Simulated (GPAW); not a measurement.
Computed O K edges (GPAW, PBE, full core hole (charged cell), supercells with 5.4 to 5.5 Å between holes, Gaussian full width 0.9 eV up to 4 eV, rising linearly to 3.5 eV at 25 eV) of these absorbers are given in random order:
A. TiO2 (Anatase, I4_1/amd): 2 Ti at 1.93 Å and 1 Ti at 1.98 Å (distorted T-shaped, site symmetry 2mm)
B. TiO2 (Rutile, P4_2/mnm): 2 Ti at 1.95 Å and 1 Ti at 1.98 Å (distorted trigonal planar, site symmetry m2m)

Energy from 528.9 eV of photon energy (total-energy differences plus the lowest empty eigenvalue of the charged cell, less 8.9 eV, the free-atom term for the hole's spin); mean of 1 over the first 20 eV. Such values are good to a few eV.

```tsv
E (eV)	spectrum 1	spectrum 2
-2.0	0.00	0.00
-1.5	0.00	0.00
-1.0	0.00	0.00
-0.5	0.00	0.02
0.0	0.07	0.23
0.5	0.60	1.03
1.0	1.75	1.74
1.5	1.80	1.40
2.0	0.90	0.65
2.5	0.53	0.32
3.0	1.17	0.87
3.5	2.09	2.03
4.0	2.08	2.34
4.5	1.66	1.74
5.0	0.90	0.81
5.5	0.28	0.27
6.0	0.09	0.08
6.5	0.12	0.04
7.0	0.20	0.07
7.5	0.33	0.15
8.0	0.52	0.28
8.5	0.74	0.48
9.0	0.94	0.77
9.5	1.05	1.07
10.0	1.05	1.26
10.5	0.97	1.29
11.0	0.86	1.24
11.5	0.79	1.27
12.0	0.81	1.40
12.5	0.92	1.59
13.0	1.09	1.73
13.5	1.32	1.75
14.0	1.57	1.66
14.5	1.79	1.53
15.0	1.87	1.44
15.5	1.79	1.37
16.0	1.56	1.27
16.5	1.25	1.11
17.0	0.96	0.90
17.5	0.73	0.70
18.0	0.60	0.55
18.5	0.56	0.45
19.0	0.58	0.41
19.5	0.65	0.40
20.0	0.73	0.43
20.5	0.82	0.48
21.0	0.90	0.55
21.5	0.94	0.62
22.0	0.96	0.68
22.5	0.94	0.75
23.0	0.90	0.80
23.5	0.85	0.84
24.0	0.80	0.86
24.5	0.75	0.85
25.0	0.70	0.83
25.5	0.65	0.80
26.0	0.61	0.75
26.5	0.58	0.71
27.0	0.57	0.67
27.5	0.58	0.63
28.0	0.60	0.60
28.5	0.63	0.58
29.0	0.67	0.58
29.5	0.71	0.61
30.0	0.75	0.64
30.5	0.80	0.67
31.0	0.84	0.71
31.5	0.89	0.74
32.0	0.94	0.78
```

**Question.** Which spectrum belongs to which crystal?

Spectrum 1 is A (rising edge 529.4 eV, maxima 1.3 eV (2.00) and 3.7 eV (2.16) above its zero). Spectrum 2 is B (rising edge 529.2 eV, maxima 0.9 eV (1.76) and 3.7 eV (2.38) above its zero). After the best relative shift (up to 4 eV allowed) the shapes differ by 26 % r.m.s. (of the curve's own r.m.s. level). Between 0 and 20 eV on the axis shown, they part most near 12.6 eV, where TiO2 (Rutile, P4_2/mnm) is higher by 0.7. The rising edges coincide within 0.3 eV. The computed edges of the forms differ. How much of a difference is left by the finite cells wasn't tested for these crystals.

 Lifetime broadening is put in by hand, and intensities beyond about 20 eV depend on it. Meshes are coarse enough for small ripples in TiO2 (Anatase, I4_1/amd) and TiO2 (Rutile, P4_2/mnm). All cells keep the holes under 6.5 Å apart, so shapes are probably not fully converged. The structures are entries of the Crystallography Open Database, used as given.

Measured cost of this study's runs, whether or not they are used above (GPAW, PBE, TiO2, cutoff 500 eV), on shared hosts:

| run | atoms | k-mesh | spectrum's k-mesh | empty bands | core hole | hardware | wall time |
| --- | --- | --- | --- | --- | --- | --- | --- |
| SCF | 6 | 6×6×8 | – | – | – | 2 MPI ranks of AMD EPYC 7R43 (Zen 3) | 30 s |
| SCF | 12 | 4×4×4 | – | – | – | 2 MPI ranks of AMD EPYC 7R43 (Zen 3) | 82 s |
| core-level spectrum | 12 | 4×4×4 | 5×5×5 | 97 | FCH | 2 MPI ranks of AMD EPYC 7R43 (Zen 3) | 3.5 min |
| SCF | 6 | 9×9×9 | – | – | – | 1 thread of Arm Neoverse V2 | 5.5 min |
| SCF | 12 | 4×4×4 | – | – | – | 1 thread of Arm Neoverse V2 | 4.2 min |
| core-level spectrum | 12 | 4×4×4 | 5×4×5 | 104 | FCH | 1 thread of Arm Neoverse V2 | 12 min |

[Logs are printed without paths, hosts, clocks, repeated set-up lines and the standing remarks that a program may print on its own settings, such as how far it seeks lower states.]

[Hosts, paths, dates, database ids (printed as entryN), source tags and the programs' standing remarks are cut or masked in the printed files.]
